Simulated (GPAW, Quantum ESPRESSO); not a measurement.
Consider CdCl2 (R-3m).

```cif
data_structure
_symmetry_space_group_name_H-M 'P 1'
_symmetry_Int_Tables_number 1
_cell_length_a 6.2300
_cell_length_b 6.2300
_cell_length_c 6.2300
_cell_angle_alpha 35.996
_cell_angle_beta 35.996
_cell_angle_gamma 35.996
_cell_volume 74.71
loop_
_atom_site_label
_atom_site_type_symbol
_atom_site_fract_x
_atom_site_fract_y
_atom_site_fract_z
_atom_site_occupancy
Cd1 Cd 0.00000 0.00000 0.00000 1
Cl2 Cl 0.75000 0.75000 0.75000 1
Cl3 Cl 0.25000 0.25000 0.25000 1
```

Absorber: atom 2, with 3 Cd at 2.66 Å (pyramidal, site symmetry 3m). Method: Quantum ESPRESSO XSpectra, LDA, full core hole (charged cell), 9-atom cell with 6.2 Å between holes, 4×4×4 k points, dipole transitions, Lorentzian half width 0.32 eV up to 4 eV, rising linearly to 2.5 eV at 25 eV (counted from xe0, 1.3 eV below the zero used here).

The database entry behind the starting cell has ideal inner coordinates that were not refined, so it need not match the best structure at ambient conditions.

**Question.** Predict the near-edge structure at the Cl K edge.

Main maxima up to 24 eV above the zero (height): 1.6 eV (2.15), 5.9 eV (1.63) and 17.4 eV (1.25). A K edge sees empty p states on the absorber. The total-energy difference plus the lowest empty eigenvalue puts the zero at 2825.93 eV. One term is added: -17.80 eV, since the hole is spin-paired here and a spin-polarised one costs that much less in the free atom (computed apart). The photon energy is then 2808.13 eV. The functional and the charged cell's background leave an error in such absolute values: in the free atom LDA prices this hole 9.7 eV below PBE (computed apart), and PBE is itself good to a few eV.

The Cl K spectrum (energy from the lowest empty level; intensity scaled to a mean of 1 over the first 20 eV; the points at xe0, where the cut of filled states can leave a spike, are interpolated; polarised curves are means over the symmetry-equivalent atoms):

```tsv
E (eV)	isotropic	ε ⊥ c	ε ∥ c
-2.0	0.04	0.05	0.04
-1.5	0.05	0.06	0.05
-1.0	0.07	0.07	0.07
-0.5	0.10	0.10	0.10
0.0	0.18	0.17	0.19
0.5	0.39	0.36	0.45
1.0	0.94	0.92	1.00
1.5	2.14	2.45	1.52
2.0	1.14	1.42	0.58
2.5	0.41	0.47	0.28
3.0	0.32	0.33	0.30
3.5	0.48	0.45	0.55
4.0	0.72	0.67	0.82
4.5	1.01	1.03	0.96
5.0	1.27	1.41	0.98
5.5	1.53	1.77	1.06
6.0	1.62	1.82	1.21
6.5	1.52	1.56	1.44
7.0	1.48	1.37	1.71
7.5	1.33	1.16	1.69
8.0	1.07	0.92	1.38
8.5	0.89	0.78	1.12
9.0	0.79	0.71	0.95
9.5	0.73	0.68	0.85
10.0	0.70	0.66	0.79
10.5	0.70	0.66	0.78
11.0	0.72	0.68	0.79
11.5	0.73	0.70	0.79
12.0	0.74	0.72	0.78
12.5	0.76	0.75	0.77
13.0	0.79	0.80	0.77
13.5	0.83	0.85	0.79
14.0	0.89	0.92	0.83
14.5	0.96	1.00	0.87
15.0	1.03	1.08	0.93
15.5	1.10	1.16	0.99
16.0	1.17	1.21	1.07
16.5	1.22	1.25	1.14
17.0	1.25	1.27	1.20
17.5	1.25	1.26	1.24
18.0	1.24	1.23	1.26
18.5	1.21	1.20	1.25
19.0	1.19	1.17	1.23
19.5	1.16	1.15	1.20
20.0	1.14	1.13	1.17
20.5	1.13	1.12	1.15
21.0	1.12	1.11	1.13
21.5	1.11	1.10	1.13
22.0	1.11	1.10	1.13
22.5	1.11	1.10	1.13
23.0	1.11	1.10	1.12
23.5	1.11	1.11	1.12
24.0	1.12	1.13	1.12
24.5	1.13	1.14	1.11
25.0	1.15	1.17	1.11
25.5	1.16	1.19	1.11
26.0	1.18	1.21	1.12
26.5	1.20	1.23	1.13
27.0	1.22	1.25	1.15
27.5	1.23	1.27	1.16
28.0	1.25	1.28	1.18
28.5	1.25	1.28	1.19
29.0	1.25	1.27	1.21
29.5	1.24	1.26	1.22
30.0	1.24	1.23	1.24
30.5	1.22	1.21	1.25
31.0	1.21	1.18	1.26
31.5	1.19	1.16	1.25
32.0	1.18	1.14	1.24
```

The holes are only 6.2 Å apart, so the shape is probably not converged with cell size; no larger cell was run here. Lifetime broadening is put in by hand, and intensities beyond about 20 eV depend on it and on the partial waves. The structure is a published determination, not relaxed.

Measured cost of the runs behind these results (LDA, CdCl2, cutoff 51 Ry), on shared hosts:

| program | run | atoms | k-mesh | core hole | hardware | wall time |
| --- | --- | --- | --- | --- | --- | --- |
| Quantum ESPRESSO's pw.x | SCF | 3 | 8×8×8 | – | 4 MPI ranks of Arm Neoverse V2 | 41 s |
| Quantum ESPRESSO's pw.x | SCF | 9 | 3×4×4 | FCH | 4 MPI ranks of Arm Neoverse V2 | 63 s |
| Quantum ESPRESSO's xspectra.x | a stored spectrum broadened anew | 9 | 4×4×4 | FCH | 1 thread of Arm Neoverse V2 | 3.4 s |

Each time is that of one step. Some steps read the files of earlier runs, which need not all be listed here.

[Banner, clock and machine lines of the logs are left out without a mark of their own.]

[Logs are printed without paths, hosts, clocks, repeated set-up lines and the standing remarks that a program may print on its own settings, such as how far it seeks lower states.]

[Hosts, paths, dates, database ids (printed as entryN), source tags and the programs' standing remarks are cut or masked in the printed files.]

[Lists of maxima count a maximum above −3 eV only where it reaches 4 % of the highest in the window and stands out from its surroundings by 2 % of it (1.5 % where it reaches 55 %); shoulders and weaker maxima are passed over, and of the rest the first, up to two pre-edge ones and the few strongest are named.]

[This study's Quantum ESPRESSO runs used version 7.5.]
